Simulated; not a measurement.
**Sensitivity of the G0W0 gap of CaZrS3 (Pnma)**

A base run on CaZrS3 (Pnma), then changed inputs.

Main program and level: unnamed code; G0W0 on LDA, plane waves, PAW.

This is a report of a sequence of runs, with most program output left out.

## Step 1: The starting structure

It takes space group Pnma (No. 62, orthorhombic). Conventional cell: a = 7.082 Å, b = 9.662 Å, c = 6.588 Å, α = 90.00°, β = 90.00°, γ = 90.00°. Nearest to Ca lie 8 S at 2.83 to 3.42 Å. Nearest to Zr lie 6 S at 2.56 to 2.58 Å. S has 2 Zr at 2.56 to 2.58 Å and 3 Ca at 2.87 to 3.42 Å nearest. Nearest to S lie 2 Zr at 2.56 Å and 2 Ca at 2.83 to 2.84 Å. Farther neighbours and most contacts between anions are not listed.

The cell and positions are those that the Materials Project relaxed with its own functionals (PBE, PBE+U or r2SCAN), kept fixed. The default PAW set here is soft_2. Its files were made with PBE.

## Step 2: The base run: 2×2×2 mesh, 873 empty bands, screening to 90 eV

G0W0 replaces the xc potential by the self-energy, built once from these orbitals. Only a window of levels is corrected, while the sums run over the empty bands that the input names.

input.yaml reads:

```yaml
crystal:
  lattice:
    - [7.082334, 0.0, 0.0]
    - [0.0, 9.662054, 0.0]
    - [0.0, 0.0, 6.5877]
  atoms:
    - { symbol: Ca, position: [0.09278, 0.25, 0.033387] }
    - { symbol: Ca, position: [0.40722, 0.75, 0.533387] }
    - { symbol: Ca, position: [0.59278, 0.25, 0.466613] }
    - { symbol: Ca, position: [0.90722, 0.75, 0.966613] }
    - { symbol: Zr, position: [0.0, 0.0, 0.5] }
    - { symbol: Zr, position: [0.5, 0.0, 0.0] }
    - { symbol: Zr, position: [0.5, 0.5, 0.0] }
    - { symbol: Zr, position: [0.0, 0.5, 0.5] }
    - { symbol: S, position: [0.190566, 0.56411, 0.816615] }
    - { symbol: S, position: [0.309434, 0.43589, 0.316615] }
    - { symbol: S, position: [0.690566, 0.93589, 0.683385] }
    - { symbol: S, position: [0.809434, 0.06411, 0.183385] }
    - { symbol: S, position: [0.809434, 0.43589, 0.183385] }
    - { symbol: S, position: [0.690566, 0.56411, 0.683385] }
    - { symbol: S, position: [0.309434, 0.06411, 0.316615] }
    - { symbol: S, position: [0.190566, 0.93589, 0.816615] }
    - { symbol: S, position: [0.965508, 0.25, 0.625417] }
    - { symbol: S, position: [0.534492, 0.75, 0.125417] }
    - { symbol: S, position: [0.465508, 0.25, 0.874583] }
    - { symbol: S, position: [0.034492, 0.75, 0.374583] }
kpoints:
  mp_grid: { grid: [2, 2, 2] }
hamiltonian:
  xc: lda
scf:
  occupations: { method: fixed }
gw:
  n_empty_bands: 873
  ecut_chi: 90.0
  qp_bands: [v4, c4]
  qp_kpoints: band_edges
  screening: { model: contour_deformation }
```

Launch:

```bash
$ dft run input.yaml --threads 24 --pin off --max-ram 82944MiB --backend cuda --events-out ev --progress --plain --runs-dir out --devices 1 --max-vram 78GiB
```

Wall time 16 s (1 × NVIDIA GB200 (shared by 2 runs) with 24 threads of Arm Neoverse V2, shared host); peak memory 3.6 GiB.

Numbers from this step:

```yaml
bands_summed: 953
rpa_eps_infinity_on_this_mesh_eigenvalues: 11.56, 11.94, 14.63
plane_waves_in_the_screening_matrix: 879
q_points_in_the_mesh: 8
g0w0_gap_on_the_mesh: 2.002 eV
k_of_the_valence_top: 0, 0, 0
k_of_the_conduction_bottom: 0, 0, 0
starting_gap_on_the_mesh: 1.092 eV
z_at_the_valence_top: 0.7277
z_at_the_conduction_bottom: 0.7341
least_direct_g0w0_gap_on_the_computed_points: 2.002 eV
```

The gap on the mesh goes from 1.09 eV to 2.00 eV, a correction of +0.91 eV. Between the two edge states, bare exchange in place of the xc potential would open the gap by 7.56 eV, and correlation takes back 6.65 eV.

## Step 3: Variant: coarser q mesh

input.yaml, as its differences from that of step 2:

```diff
@@ -33,4 +33,4 @@
 gw:
-  n_empty_bands: 873
-  ecut_chi: 90.0
+  n_empty_bands: 1023
+  ecut_chi: 100
   qp_bands: [v4, c4]
@@ -38 +38,2 @@
   screening: { model: contour_deformation }
+  q_mesh: [1, 1, 1]
```

The job ended after 12 s (1 × NVIDIA GB200 (shared by 2 runs) with 24 threads; peak memory 3.6 GiB).

Against the base:

```tsv
setting	base	variant
empty bands	873	1023
screening cutoff (eV)	90.0	100
q mesh	-	[1, 1, 1]
```

```tsv
quantity	variant	base
starting gap on the mesh	1.092	1.092
G0W0 gap on the mesh	2.044	2.002
least direct G0W0 gap on the computed points	2.044	2.002
Z at the valence top	0.709	0.728
Z at the conduction bottom	0.711	0.734
```

## Step 4: Variant: wider window of levels

input.yaml, as its differences from that of step 3:

```diff
@@ -35,5 +35,4 @@
   ecut_chi: 100
-  qp_bands: [v4, c4]
-  qp_kpoints: band_edges
+  qp_bands: [v6, c6]
+  qp_kpoints: [[0, 0, 0]]
   screening: { model: contour_deformation }
-  q_mesh: [1, 1, 1]
```

Elapsed: 21 s, on 1 × NVIDIA GB200 (shared by 2 runs) with 24 threads; peak memory 3.7 GiB.

Absolute levels on the run's own zero. QP, by row:

```tsv
k index	band	KS (eV)	Sigma_x (eV)	Sigma_c (eV)	Vxc (eV)	Z	QP linearised (eV)	QP (eV)	source	doubts
0	75	5.993	-17.25	2.286	-14.67	0.7111	5.691	5.694	root	
0	76	6.209	-18.14	2.234	-15.62	0.7218	5.929	5.932	root	
0	77	6.358	-17.86	2.166	-15.41	0.7209	6.07	6.073	root	
0	78	6.588	-18.08	2.086	-15.72	0.724	6.309	6.312	root	
0	79	6.622	-18.13	2.071	-15.79	0.7247	6.35	6.352	root	
0	80	6.743	-17.96	1.936	-15.77	0.727	6.49	6.491	root	
0	81	7.835	-9.964	-4.693	-15.33	0.7335	8.527	8.511	root	
0	82	7.88	-9.868	-4.746	-15.32	0.7348	8.605	8.587	root	
0	83	7.9	-9.509	-4.973	-15.2	0.7321	8.633	8.614	root	
0	84	8.104	-9.916	-4.97	-15.6	0.7282	8.831	8.812	root	
0	85	8.53	-10.04	-4.867	-15.61	0.726	9.253	9.233	root	
0	86	8.697	-11.04	-4.942	-16.76	0.7237	9.501	9.475	root
```

Against the base:

```tsv
setting	base	variant
empty bands	873	1023
screening cutoff (eV)	90.0	100
levels asked	v4 to c4	v6 to c6
points asked	band edges	[[0, 0, 0]]
```

## Step 5: Results

```
base                   : 2.00 eV, 16 s
coarser q mesh         : 2.04 eV, 12 s
wider window of levels : direct gap at the listed points 2.02 eV, 21 s
```

What this shows: Coarser q mesh: the gap moves by +0.04 eV; such settings are too crude to quote. The variant differs from the base in empty bands, screening cutoff and q mesh together, so the change can't be laid to one of them. Wider window of levels: only the listed points were computed; the least direct gap there is 2.02 eV, with empty bands, screening cutoff, levels asked and points asked changed against the base. All runs here use a coarse mesh and modest cutoffs; they test settings and are not final values. The 2×2×2 mesh is coarse for this cell (its supercell is 13 Å along the shortest edge). The RPA ε∞ on it, from the LDA start, is 11.56, 11.94 and 14.63; such meshes misread the long-range screening, most where the gap is narrow. The many-body steps are scalar-relativistic: spin-orbit coupling is not in them.

[Paths, hosts, dates, memory and timing lines, banners, echoed tables and standing remarks are left out of the program output.]

[Logs are printed without paths, hosts, clocks, repeated set-up lines and the standing remarks that a program may print on its own settings, such as how far it seeks lower states.]

[Runs of the session that timed out or met a known fault of the program may be left out.]

[Cells called generated may have been cut or substituted from an entry of the Crystallography Open Database or the Materials Project.]

[Hosts, paths, dates, database ids (printed as entryN), source tags and the programs' standing remarks are cut or masked in the printed files.]
